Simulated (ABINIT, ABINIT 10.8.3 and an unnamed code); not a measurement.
# Do two plane-wave codes agree on MgZrF6 (Fm-3m)?

Wanted: a cross-check of GW on MgZrF6 (Fm-3m) between programs and kinds of potentials.

Method: LDA and many-body steps on it, plane waves, in ABINIT 10.8.3 and the unnamed code.

Most raw output is cut from this account.

## Step 1: Starting point

Symmetry: Fm-3m, No. 225, cubic system. Conventional cell: a = 7.976 Å, b = 7.976 Å, c = 7.976 Å, α = 90.00°, β = 90.00°, γ = 90.00°. Nearest to Mg lie 6 F at 1.98 Å. Nearest to Zr lie 6 F at 2.01 Å. Nearest to F lie 1 Mg at 1.98 Å and 1 Zr at 2.01 Å. Farther neighbours and most contacts between anions are not listed.

The cell and positions are those that the Materials Project relaxed with its own functionals (PBE, PBE+U or r2SCAN), kept fixed.

## Step 2: Empty states on the mesh, 2×2×2 mesh, 260 bands

This step: ABINIT 10.8.3; DFT, LDA, plane waves, norm-conserving pseudopotentials.

The sums over transitions need many empty states on a uniform mesh; this step solves for them.

run.abi reads:

```
acell 3*1.0 Angstrom
rprim 
  0.000000000000 3.988016550000 3.988016550000
  3.988016550000 0.000000000000 3.988016550000
  3.988016550000 3.988016550000 -0.000000000000
ntypat 3
znucl 12 40 9
natom 8
typat 1 2 3 3 3 3 3 3
xred 
  0.500000000000 0.500000000000 0.500000000000
  0.000000000000 0.000000000000 0.000000000000
  0.747623080000 0.252376920000 0.252376920000
  0.252376920000 0.747623080000 0.747623080000
  0.252376920000 0.747623080000 0.252376920000
  0.747623080000 0.252376920000 0.747623080000
  0.252376920000 0.252376920000 0.747623080000
  0.747623080000 0.747623080000 0.252376920000
pp_dirpath "pseudos"
pseudos "Mg.upf, Zr.upf, F.upf"
ecut 38
ngkpt 2 2 2
nshiftk 1
shiftk 0 0 0
kptopt 1
chksymbreak 0
iscf -2
irdden 1
istwfk *1
nband 260
nbdbuf 22
tolwfr 1e-09
nstep 60
prtvol 0
indata_prefix "in"
outdata_prefix "out"
tmpdata_prefix "tmp"
```

Launch:

```
OMP_NUM_THREADS=1 mpirun -n 4 abinit run.abi > log
```

Numbers from this step:

- gap: 6.824 eV
- k of the valence top: 0, 0, 0
- k of the conduction bottom: 0, 0, 0
- least direct gap: 6.824 eV
- k points computed: 3
- lowest point of the top converged band, above the valence top: 79.3111 eV

On this mesh the gap is 6.824 eV.

The density comes from a self-consistent run that is not shown.

## Step 3: Screening, 2×2×2 mesh, 116 bands, screening to 114.3 eV

The RPA dielectric matrix is built and inverted for each q.

This step: RPA screening on LDA, plane waves, norm-conserving pseudopotentials.

run.abi: that of step 2 with these lines changed.

```diff
@@ -26,10 +26,11 @@
 chksymbreak 0
-iscf -2
-irdden 1
 istwfk *1
-nband 260
-nbdbuf 22
-tolwfr 1e-09
-nstep 60
-prtvol 0
+occopt 1
+irdwfk 1
+optdriver 3
+nband 116
+ecuteps 4.2
+inclvkb 2
+awtr 1
+symchi 1
 indata_prefix "in"
```

This step gave:

* ε∞ with local fields, on this mesh, along the program's q direction: 1.995
* the same without local fields: 2.202
* plasma frequency: 26.38 eV
* plane waves in the screening matrix: 339

Local fields lower ε∞ by 9 %. On a Γ-centred mesh this coarse the value itself is usually too large, while a short band sum pulls it down.

## Step 4: ABINIT, norm-conserving, Godby-Needs plasmon pole

The self-energy is evaluated for the states that the input lists, and the levels follow from it, in one-shot runs by the linearised quasiparticle equation.

This step: G0W0 on LDA, plane waves, norm-conserving pseudopotentials.

run.abi: that of step 3 with these lines changed.

```diff
@@ -29,8 +29,15 @@
 irdwfk 1
-optdriver 3
+optdriver 4
 nband 116
+gwcalctyp 0
+ecutsigx 38
+symsigma 1
+nkptgw 1
+kptgw 
+  0.0000000000 0.0000000000 0.0000000000
+bdgw 
+  30 35
 ecuteps 4.2
-inclvkb 2
-awtr 1
-symchi 1
+irdscr 1
+ppmodel 1
 indata_prefix "in"
```

Numbers from this step:

```
G0W0 gap on the points computed              : 11.91 eV
starting gap on the mesh                     : 6.824 eV
k of the valence top                         : 0, 0, 0
k of the conduction bottom                   : 0, 0, 0
Z at the valence top                         : 0.807
Z at the conduction bottom                   : 0.858
least direct G0W0 gap on the computed points : 11.91 eV
```

The gap on the mesh goes from 6.82 eV to 11.91 eV, a correction of +5.09 eV.

## Step 5: Screening, 2×2×2 mesh, 116 bands, screening to 114.3 eV

This step: RPA screening on LDA, plane waves, norm-conserving pseudopotentials.

run.abi: that of step 4 with these lines changed.

```diff
@@ -29,15 +29,14 @@
 irdwfk 1
-optdriver 4
+optdriver 3
 nband 116
-gwcalctyp 0
-ecutsigx 38
-symsigma 1
-nkptgw 1
-kptgw 
-  0.0000000000 0.0000000000 0.0000000000
-bdgw 
-  30 35
 ecuteps 4.2
-irdscr 1
-ppmodel 1
+inclvkb 2
+awtr 1
+symchi 1
+gwcalctyp 2
+nfreqre 16
+freqremax 40 eV
+nfreqim 8
+spmeth 1
+nomegasf 120
 indata_prefix "in"
```

Numbers from this step:

- ε∞ with local fields, on this mesh, along the program's q direction: 1.998
- the same without local fields: 2.205
- plasma frequency: 26.38 eV
- plane waves in the screening matrix: 339

## Step 6: ABINIT, norm-conserving, contour deformation

This step: G0W0 on LDA, plane waves, norm-conserving pseudopotentials.

run.abi: that of step 5 with these lines changed.

```diff
@@ -29,14 +29,14 @@
 irdwfk 1
-optdriver 3
+optdriver 4
 nband 116
+gwcalctyp 2
+ecutsigx 38
+symsigma 1
+nkptgw 1
+kptgw 
+  0.0000000000 0.0000000000 0.0000000000
+bdgw 
+  30 35
 ecuteps 4.2
-inclvkb 2
-awtr 1
-symchi 1
-gwcalctyp 2
-nfreqre 16
-freqremax 40 eV
-nfreqim 8
-spmeth 1
-nomegasf 120
+irdscr 1
 indata_prefix "in"
```

Numbers from this step:

```yaml
g0w0_gap_on_the_points_computed: 11.80 eV
starting_gap_on_the_mesh: 6.824 eV
k_of_the_valence_top: 0, 0, 0
k_of_the_conduction_bottom: 0, 0, 0
z_at_the_valence_top: 0.785
z_at_the_conduction_bottom: 0.838
least_direct_g0w0_gap_on_the_computed_points: 11.80 eV
```

Against G0W0 in ABINIT (2×2×2 mesh, 116 bands, screening to 114.3 eV, Godby-Needs plasmon pole), the gap moves by −0.113 eV.

## Step 7: unnamed code, norm-conserving, Godby-Needs plasmon pole

This step: unnamed code; G0W0 on LDA, plane waves, norm-conserving pseudopotentials.

Now the one-shot GW correction: screening in the RPA, then the self-energy of the levels asked for.

input.yaml reads:

```yaml
crystal:
  lattice:
    - [0.0, 3.98801655, 3.98801655]
    - [3.98801655, 0.0, 3.98801655]
    - [3.98801655, 3.98801655, 0.0]
  atoms:
    - { symbol: Mg, position: [0.5, 0.5, 0.5] }
    - { symbol: Zr, position: [0.0, 0.0, 0.0] }
    - { symbol: F, position: [0.74762308, 0.25237692, 0.25237692] }
    - { symbol: F, position: [0.25237692, 0.74762308, 0.74762308] }
    - { symbol: F, position: [0.25237692, 0.74762308, 0.25237692] }
    - { symbol: F, position: [0.74762308, 0.25237692, 0.74762308] }
    - { symbol: F, position: [0.25237692, 0.25237692, 0.74762308] }
    - { symbol: F, position: [0.74762308, 0.74762308, 0.25237692] }
kpoints:
  mp_grid: { grid: [2, 2, 2] }
hamiltonian:
  xc: lda
  pseudopotentials: { kind: nc, accuracy: standard }
scf:
  occupations: { method: fixed }
gw:
  n_empty_bands: 84
  ecut_chi: 114.29
  qp_bands: [v2, c2]
  qp_kpoints: [[0.0, 0.0, 0.0]]
  screening: { model: godby_needs }
  pair_densities: pseudo
  plasmon_pole_fit_frequency: 26.3753
basis:
  ecutwfc: 1034.03
```

Launch:

```
dft run input.yaml --threads 4 --pin off --max-ram 7372MiB --backend cpu --events-out ev --progress --plain --runs-dir out
```

Run time: 5.3 s. Hardware: 4 threads; peak memory 0.68 GiB.

Numbers from this step:

- G0W0 gap on the points computed: 11.99 eV
- starting gap on the mesh: 6.817 eV
- Z at the valence top: 0.8012
- Z at the conduction bottom: 0.8527
- k of the valence top: 0, 0, 0
- k of the conduction bottom: 0, 0, 0
- gap by the linearised equation: 12.13 eV

Against G0W0 in ABINIT (2×2×2 mesh, 116 bands, screening to 114.3 eV, Godby-Needs plasmon pole), the gap moves by +0.071 eV.

## Step 8: unnamed code, PAW, contour deformation

This step: G0W0 on LDA, plane waves, PAW.

input.yaml: that of step 7 with these lines changed.

```diff
@@ -18,3 +18,2 @@
   xc: lda
-  pseudopotentials: { kind: nc, accuracy: standard }
 scf:
@@ -26,6 +25,2 @@
   qp_kpoints: [[0.0, 0.0, 0.0]]
-  screening: { model: godby_needs }
-  pair_densities: pseudo
-  plasmon_pole_fit_frequency: 26.3753
-basis:
-  ecutwfc: 1034.03
+  screening: { model: contour_deformation }
```

The job ended after 2.5 s (4 threads; peak memory 0.43 GiB; 7.8 s of CPU time).

This step gave:

```
G0W0 gap on the points computed : 11.77 eV
starting gap on the mesh        : 6.811 eV
Z at the valence top            : 0.7794
Z at the conduction bottom      : 0.8370
k of the valence top            : 0, 0, 0
k of the conduction bottom      : 0, 0, 0
gap by the linearised equation  : 11.92 eV
```

Against G0W0 in ABINIT (2×2×2 mesh, 116 bands, screening to 114.3 eV, contour deformation), the gap moves by −0.027 eV.

## Step 9: unnamed code, norm-conserving, contour deformation

This step: G0W0 on LDA, plane waves, norm-conserving pseudopotentials.

input.yaml: that of step 8 with these lines changed.

```diff
@@ -18,2 +18,3 @@
   xc: lda
+  pseudopotentials: { kind: nc, accuracy: standard }
 scf:
@@ -26 +27,4 @@
   screening: { model: contour_deformation }
+  pair_densities: pseudo
+basis:
+  ecutwfc: 1034.03
```

Wall time 5.4 s (4 threads); peak memory 0.69 GiB.

This step gave:

* G0W0 gap on the points computed: 11.90 eV
* starting gap on the mesh: 6.817 eV
* k of the valence top: 0, 0, 0
* k of the conduction bottom: 0, 0, 0
* gap by the linearised equation: 12.05 eV

Against G0W0 in ABINIT (2×2×2 mesh, 116 bands, screening to 114.3 eV, contour deformation), the gap moves by +0.095 eV.

## Step 10: The runs together

Times are wall times on the hardware named with each run, good to a factor of about two.

```csv
run,mesh,bands,screening cutoff (eV),DFT gap (eV),gap on the mesh (eV),direct (eV),ε∞ used,time
"ABINIT, norm-conserving, Godby-Needs plasmon pole",2×2×2,116,114.3,6.824,11.915,11.915,2.00,-
"ABINIT, norm-conserving, contour deformation",2×2×2,116,114.3,6.824,11.802,11.802,2.00,-
"unnamed code, norm-conserving, Godby-Needs plasmon pole",2×2×2,116,114.29,6.817,11.986,-,2.00,5.3 s
"unnamed code, PAW, contour deformation",2×2×2,116,114.29,6.811,11.775,-,2.01,2.5 s
"unnamed code, norm-conserving, contour deformation",2×2×2,116,114.29,6.817,11.897,-,2.00,5.4 s
```

## Step 11: Summary of results

```yaml
abinit_norm_conserving_godby_needs_plasmon_pole: 11.915 eV
abinit_norm_conserving_contour_deformation: 11.802 eV
dft_norm_conserving_godby_needs_plasmon_pole: 11.986 eV
dft_paw_contour_deformation: 11.775 eV
dft_norm_conserving_contour_deformation: 11.897 eV
known_limits: not at the basis limit; no spin-orbit coupling; coarse k mesh
```

**Reading.** The unnamed code, norm-conserving, Godby-Needs plasmon pole lies +0.071 eV from ABINIT, norm-conserving, Godby-Needs plasmon pole; the starts differ by −0.006 eV and the shifts by +0.077 eV. The unnamed code solves the quasiparticle equation for its root while ABINIT linearises it; linearised, the unnamed code gives 12.134 eV, +0.220 eV from ABINIT. The unnamed code, PAW, contour deformation lies −0.027 eV from ABINIT, norm-conserving, contour deformation; the starts differ by −0.013 eV and the shifts by −0.015 eV. The unnamed code solves the quasiparticle equation for its root while ABINIT linearises it; linearised, the unnamed code gives 11.921 eV, +0.119 eV from ABINIT. The unnamed code, norm-conserving, contour deformation lies +0.095 eV from ABINIT, norm-conserving, contour deformation; the starts differ by −0.006 eV and the shifts by +0.101 eV. The unnamed code solves the quasiparticle equation for its root while ABINIT linearises it; linearised, the unnamed code gives 12.046 eV, +0.244 eV from ABINIT. Rows with PAW differ in potentials and in the treatment of core-valence exchange; only pairs with norm-conserving files and the same frequency model test the programs themselves. The unnamed code builds its density on the GW mesh itself and its time holds the whole chain; ABINIT read a density from a denser mesh. Bands and cutoff are finite, so the gap is not at the basis limit. The miss can reach some tenths of an eV and take either sign; the mesh is an error of its own. In the G0W0 runs levels were corrected at 1 k point alone, so a gap called «on the mesh» is the least over those, and an edge elsewhere would be missed. The 2×2×2 mesh is coarse for this cell (its supercell is 11 Å along the shortest edge). The RPA ε∞ on it, from the LDA start, is 2.00; such meshes misread the long-range screening, most where the gap is narrow. The many-body steps are scalar-relativistic: spin-orbit coupling is not in them. The program marks a band-edge row as in doubt, so the gap is less sure than its digits.

[Paths, hosts, dates, memory and timing lines, banners, echoed tables and standing remarks are left out of the program output.]

[Logs are printed without paths, hosts, clocks, repeated set-up lines and the standing remarks that a program may print on its own settings, such as how far it seeks lower states.]

[Runs of the session that timed out or met a known fault of the program may be left out.]

[Hosts, paths, dates, database ids (printed as entryN), source tags and the programs' standing remarks are cut or masked in the printed files.]

[G0W0 gaps are taken among the corrected bands and points alone; a level outside them can change the order at an edge.]

[Where the unnamed code stands beside ABINIT at settings called matched, ABINIT's density can come from a denser mesh and the files from another edition; pairs whose starting gaps differed by over 0.03 eV were left out, so agreement reads better than it is.]
